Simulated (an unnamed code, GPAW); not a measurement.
# Polarisability and absorbance of two-dimensional SiS2 (model structure)

Wanted: the polarisability per area and the absorbance of a SiS2 (model structure) sheet. The structure is a model built here, which may or may not match a known phase. The cell is first relaxed with the unnamed code.

Method: DFT, revPBE, plane-wave PAW (GPAW data sets), scalar-relativistic, RPA, optical limit, in GPAW 26.7.0.

Most raw output is cut from this account.

### Step 1. Starting point

The cell holds 3 atoms: 2 S and 1 Si. Cell: a = 3.410 Å, b = 3.410 Å, c = 29.222 Å, α = 90.0°, β = 90.0°, γ = 120.0°. All Sn replaced by Si in a single layer of SnS2. Vacuum lies along c. The height across the vacuum is the one that the program set for its solve, not the one typed.

### Step 2. Relaxation

Spectra hang on bond lengths, so the cell is first brought to its minimum.

This step: DFT, revPBE, plane-wave PAW, default files, scalar-relativistic, relaxation (unnamed code).

input.yaml reads:

```yaml
crystal:
  lattice:
    - [3.410427563, 0.0, 0.0]
    - [-1.7052137815, 2.9535169074, 0.0]
    - [0.0, 0.0, 18.92206428]
  atoms:
    - { symbol: S, position: [0.6666666667, 0.3333333333, 0.57163787] }
    - { symbol: S, position: [0.3333333333, 0.6666666667, 0.42836213] }
    - { symbol: Si, position: [0.0, 0.0, 0.5] }
  periodic: [true, true, false]
kpoints:
  mp_grid: { grid: [8, 8, 1] }
scf:
  occupations: { method: fermi_dirac, width: 0.05 }
hamiltonian:
  xc: revpbe
output:
  forces: true
  stress: true
relax:
  f_tol: 0.02
  max_steps: 50
  cell: {}
```

The run is started by

```sh
$ dft run input.yaml --threads 1 --pin off --max-ram 4096MiB --backend cpu --events-out ev --progress --plain --runs-dir out
```

Wall time 12 s (1 thread of Arm Neoverse V2, shared host); peak memory 0.42 GiB.

With the open boundary the program solves in a cell lengthened to 29.2 Å along the normal; volumes below are of that cell.

Step by step:

| step | energy less that of the first step (eV) | largest force component (eV/Å) | volume (Å³) |
| --- | --- | --- | --- |
| 1 | 0.0000 | 0.6762 | 294.35 |
| 2 | -0.0755 | 0.1278 | 286.18 |
| 3 | -0.0866 | 0.0690 | 276.02 |
| 4 | -0.0892 | 0.0216 | 279.20 |
| 5 | -0.0892 | 0.0002 | 279.02 |
| 6* | -0.0890 | 0.0002 | 279.02 |

Relaxation steps marked * repeat the geometry before them on a plane-wave basis chosen anew for their cell, so energy and pressure can jump there.

Forces are held to the 12 operations that the run works with; a distortion that breaks them can't arise in this run.

| cell as run | before | after | change |
| --- | --- | --- | --- |
| a (Å) | 3.410 | 3.320 | -2.6 % |
| b (Å) | 3.410 | 3.320 | -2.6 % |

The atoms that moved most (Å, along periodic axes as changes of fractional coordinates times the final cell, across vacuum about the mean position):

| atom | dx | dy | dz | length |
| --- | --- | --- | --- | --- |
| S1 | 0.000 | 0.000 | -0.030 | 0.030 |
| S2 | 0.000 | 0.000 | 0.030 | 0.030 |

The relaxed structure:

```
S Si
1.0
     3.32047    0.00000    0.00000
    -1.66023    2.87561    0.00000
     0.00000    0.00000   29.22215
S Si
2 1
Direct
  0.66667 0.33333 0.36911
  0.33333 0.66667 0.27842
  0.00000 0.00000 0.32376
```

The relaxation ends with a largest force component of 1.9e-4 eV/Å.

### Step 3. Ground state

The self-consistent density comes first; it also tells whether there is a gap, which decides the occupations and the need for a Drude term.

This step: DFT, revPBE, plane-wave PAW (GPAW data sets), scalar-relativistic, ground state (GPAW 26.7.0).

The cell differs from the one that the last finished run ended in (c 29.222 → 18.922 Å).

gs.py reads:

```python
from ase import Atoms
from ase.dft.bandgap import bandgap
from gpaw import GPAW, PW, FermiDirac

atoms = Atoms(['S', 'S', 'Si'],
              cell=[[3.320467096608, 0.000000000000, 0.000000000000],
                    [-1.660233548304, 2.875608858093, 0.000000000000],
                    [0.000000000000, 0.000000000000, 18.922064280000]],
              scaled_positions=[[0.666666666667, 0.333333333333, 0.570026671000],
                                [0.333333333333, 0.666666666667, 0.429973329000],
                                [0.000000000000, 0.000000000000, 0.500000000000]],
              pbc=[True, True, False])
atoms.calc = GPAW(mode=PW(400), xc='revPBE', kpts={'size': (8, 8, 1), 'gamma': True},
                  occupations=FermiDirac(0.05), maxiter=150, txt='gs.txt')
print('energy (eV)', atoms.get_potential_energy())
print('Fermi level (eV)', atoms.calc.get_fermi_level())
print('valence electrons', atoms.calc.get_number_of_electrons())
print('gap (eV)', bandgap(atoms.calc, output=None)[0])
print('direct gap (eV)', bandgap(atoms.calc, direct=True, output=None)[0])
atoms.calc.write('gs.gpw')
```

The run is started by

```sh
$ OMP_NUM_THREADS=1 python gs.py
```

Read-outs, printed or worked out from the files:

```
energy                 : -14.38 eV
Fermi energy           : -2.154 eV
gap on the k-mesh      : 1.464 eV
direct gap on the mesh : 2.027 eV
electrons              : 16
```

There is a gap, 1.46 eV on this mesh (points off the mesh can give less), so no carriers' term is needed.

### Step 4. Bands for the response

The response needs many more empty bands than the density does.

This step: DFT, revPBE, plane-wave PAW (GPAW data sets), scalar-relativistic, bands at fixed density (GPAW 26.7.0).

nscf.py reads:

```python
from ase.dft.bandgap import bandgap
from gpaw import GPAW, FermiDirac

calc = GPAW('gs.gpw').fixed_density(kpts={'size': (24, 24, 1), 'gamma': True}, nbands=48, convergence={'bands': 42},
                                    occupations=FermiDirac(0.001), txt='nscf.txt')
print('gap (eV)', bandgap(calc, output=None)[0])
print('direct gap (eV)', bandgap(calc, direct=True, output=None)[0])
print('top band over the Fermi level (eV)', min(calc.get_eigenvalues(kpt=k)[41] for k in range(len(calc.get_ibz_k_points()))) - calc.get_fermi_level())
calc.write('full.gpw', mode='all')
```

The run is started by

```sh
$ OMP_NUM_THREADS=1 python nscf.py
```

### Step 5. Dielectric function, RPA

Transitions between filled and empty bands, summed over the zone, give the optical response, so mesh, band count and broadening shape it.

The induced potential is part of this response.

This step: DFT, revPBE, plane-wave PAW (GPAW data sets), scalar-relativistic, RPA, optical limit (GPAW 26.7.0).

df.py reads:

```python
from gpaw.response.df import DielectricFunction

df = DielectricFunction('full.gpw', frequencies={'type': 'nonlinear', 'domega0': 0.03, 'omega2': 8},
                        ecut=80,
                        eta=0.1,
                        nbands=42,
                        truncation='2D',
                        txt='df.txt')
for direction in ['x', 'z']:
    df.get_polarizability(xc='RPA', direction=direction, filename=f'df_{direction}.csv')
```

The run is started by

```sh
$ OMP_NUM_THREADS=1 python df.py
```

This step gave:

- static polarisability along x: 2.885 Å
- strongest absorbance peak: 5.952 eV
- peak absorbance: 22.16 %

Some rows of df_x.csv (energy; Re and Im without local fields; Re and Im with them):

```text
0.000000, 3.404612, -0.000000, 2.885434, -0.000000
0.460735, 3.430052, 0.011200, 2.906218, 0.009155
0.943989, 3.515711, 0.024895, 2.976336, 0.020415
1.451455, 3.689781, 0.045856, 3.119706, 0.037995
1.984998, 4.044144, 0.112386, 3.418179, 0.098565
2.546682, 4.510786, 0.599511, 3.780043, 0.543527
3.138794, 4.713284, 0.807850, 3.858475, 0.704291
3.763875, 6.092744, 1.206026, 4.864270, 0.918308
4.424758, 7.234570, 4.512114, 5.628482, 3.235146
5.124608, 3.089804, 6.321967, 2.997752, 5.148183
5.866977, 2.197570, 8.625452, 2.269588, 7.048329
6.655862, -1.739538, 6.131000, -1.026660, 4.823945
7.495775, -1.953019, 4.126258, -0.536695, 3.631987
8.391833, -2.486610, 3.282142, -1.798542, 3.491524
9.349861, -2.481194, 1.757171, -2.166527, 1.990980
10.376517, -1.950350, 0.861814, -1.789965, 0.961344
11.479449, -1.421394, 0.710899, -1.196680, 0.732827
12.667487, -1.183710, 0.492987, -1.009472, 0.581491
13.950874, -0.906063, 0.471811, -0.723148, 0.464201
15.341572, -0.867640, 0.330364, -0.659063, 0.439652
16.853625, -0.685835, 0.163933, -0.634461, 0.237164
18.503643, -0.557606, 0.141601, -0.479239, 0.172112
```

Values under the direct gap are tails of Lorentzian lines. Table of absorbance of the free sheet, E ∥ x by photon energy; read off at these points:

| photon energy (eV) | absorbance of the free sheet, E ∥ x (%) |
| --- | --- |
| 0.00 | 0 |
| 0.50 | 0.00318 |
| 1.00 | 0.0140 |
| 1.50 | 0.0386 |
| 2.00 | 0.133 |
| 2.50 | 0.759 |
| 3.00 | 1.19 |
| 3.50 | 1.61 |
| 4.00 | 3.87 |
| 4.50 | 9.09 |
| 5.00 | 15.0 |
| 5.50 | 13.8 |
| 6.00 | 21.1 |
| 6.50 | 18.2 |
| 7.00 | 15.7 |
| 7.50 | 14.7 |
| 7.73 | 16.3 |
| 8.00 | 15.6 |
| 8.50 | 15.2 |
| 9.00 | 12.4 |
| 9.50 | 10.1 |
| 10.00 | 7.44 |
| 10.50 | 5.71 |
| 11.00 | 4.77 |
| 11.50 | 5.05 |
| 12.00 | 4.41 |
| 12.50 | 4.91 |
| 13.00 | 4.52 |
| 13.50 | 3.61 |
| 14.00 | 4.06 |
| 14.50 | 3.62 |
| 15.00 | 4.16 |
| 15.50 | 4.34 |
| 16.00 | 3.62 |
| 16.50 | 2.99 |
| 17.00 | 2.42 |
| 17.50 | 2.38 |
| 18.00 | 2.12 |
| 18.50 | 1.99 |

Values under the direct gap are tails of Lorentzian lines. The Im polarisability per area by photon energy; read off at these points:

| photon energy (eV) | E ∥ x (Å) | E ∥ z (Å) |
| --- | --- | --- |
| 0.00 | 0 | 0 |
| 0.50 | 0.00998 | 1.2e-4 |
| 1.00 | 0.0220 | 2.4e-4 |
| 1.50 | 0.0404 | 3.7e-4 |
| 2.00 | 0.104 | 5.2e-4 |
| 2.50 | 0.481 | 7.4e-4 |
| 3.00 | 0.629 | 9.7e-4 |
| 3.50 | 0.735 | 0.00140 |
| 4.00 | 1.59 | 0.00269 |
| 4.50 | 3.52 | 0.00386 |
| 5.00 | 5.59 | 0.0109 |
| 5.50 | 4.62 | 0.00574 |
| 6.00 | 7.13 | 0.0135 |
| 6.50 | 5.44 | 0.0432 |
| 7.00 | 4.20 | 0.0629 |
| 7.50 | 3.64 | 0.0566 |
| 7.67 | 4.03 | 0.0527 |
| 8.00 | 3.67 | 0.0525 |
| 8.50 | 3.35 | 0.0641 |
| 9.00 | 2.50 | 0.0823 |
| 9.50 | 1.87 | 0.104 |
| 10.00 | 1.27 | 0.0667 |
| 10.50 | 0.910 | 0.0754 |
| 11.00 | 0.717 | 0.113 |
| 11.50 | 0.728 | 0.160 |
| 12.00 | 0.605 | 0.117 |
| 12.50 | 0.650 | 0.125 |
| 13.00 | 0.572 | 0.115 |
| 13.50 | 0.437 | 0.140 |
| 14.00 | 0.475 | 0.187 |
| 14.50 | 0.407 | 0.152 |
| 15.00 | 0.455 | 0.162 |
| 15.50 | 0.460 | 0.194 |
| 16.00 | 0.369 | 0.218 |
| 16.50 | 0.294 | 0.252 |
| 17.00 | 0.230 | 0.294 |
| 17.50 | 0.219 | 0.339 |
| 18.00 | 0.189 | 0.494 |
| 18.16 | 0.188 | 0.510 |
| 18.50 | 0.172 | 0.506 |

Table of Re polarisability per area by photon energy:

| photon energy (eV) | E ∥ x (Å) | E ∥ z (Å) |
| --- | --- | --- |
| 0.0 | 2.89 | 0.344 |
| 0.5 | 2.91 | 0.344 |
| 1.0 | 2.99 | 0.345 |
| 1.5 | 3.14 | 0.347 |
| 2.0 | 3.43 | 0.349 |
| 2.5 | 3.79 | 0.352 |
| 3.0 | 3.79 | 0.356 |
| 3.5 | 4.28 | 0.361 |
| 4.0 | 5.40 | 0.367 |
| 4.5 | 5.69 | 0.374 |
| 5.0 | 3.49 | 0.382 |
| 5.5 | 2.83 | 0.390 |
| 6.0 | 0.164 | 0.411 |
| 6.5 | -0.827 | 0.423 |
| 7.0 | -1.10 | 0.409 |
| 7.5 | -0.534 | 0.404 |
| 8.0 | -1.35 | 0.414 |
| 8.5 | -2.08 | 0.428 |
| 9.0 | -1.87 | 0.440 |
| 9.5 | -2.05 | 0.409 |
| 10.0 | -1.88 | 0.415 |
| 10.5 | -1.67 | 0.456 |
| 11.0 | -1.35 | 0.491 |
| 11.5 | -1.20 | 0.454 |
| 12.0 | -1.05 | 0.439 |
| 12.5 | -1.01 | 0.452 |
| 13.0 | -0.910 | 0.482 |
| 13.5 | -0.844 | 0.520 |
| 14.0 | -0.727 | 0.494 |
| 14.5 | -0.738 | 0.498 |
| 15.0 | -0.674 | 0.528 |
| 15.5 | -0.681 | 0.582 |
| 16.0 | -0.697 | 0.586 |
| 16.5 | -0.690 | 0.631 |
| 17.0 | -0.605 | 0.645 |
| 17.5 | -0.572 | 0.721 |
| 18.0 | -0.533 | 0.698 |
| 18.5 | -0.480 | 0.635 |

The most distinct maxima of the absorbance of the free sheet, E ∥ x lie at 5.97 and 7.73 eV, the highest at 5.97 eV. 

### Step 6. Summary of results

| Item | Value |
| --- | --- |
| static polarisability along x | 2.89 Å |
| strongest absorbance peak | 5.95 eV |
| peak absorbance | 22.2 % |

At this level (revPBE, RPA) the SiS2 sheet has a static in-plane polarisability of 2.89 Å and absorbs 0.3 % of green light at normal incidence. In the base run the highest peak of the absorbance is 22.2 % of normally incident light, at 5.95 eV (E ∥ x, up to 19 eV). On the mesh the gap is 1.46 eV and the least direct gap 2.03 eV, so on this mesh the band edges lie at different points. Excitons and phonon-assisted transitions are missing; revPBE gaps are as a rule too small, which pulls the onset down and the polarisability up. The sum runs over mesh points, so small or evenly spaced maxima can still be ripples of the mesh. The curves end at 19 eV, about where the summed bands run out. GPAW gives the polarisability directly, with the Coulomb interaction cut off across the sheet.

[Machine, clock and banner lines and Python warnings are left out of the logs.]

[Logs are printed without paths, hosts, clocks, repeated set-up lines and the standing remarks that a program may print on its own settings, such as how far it seeks lower states.]

[Hosts, paths, dates, database ids (printed as entryN), source tags and the programs' standing remarks are cut or masked in the printed files.]
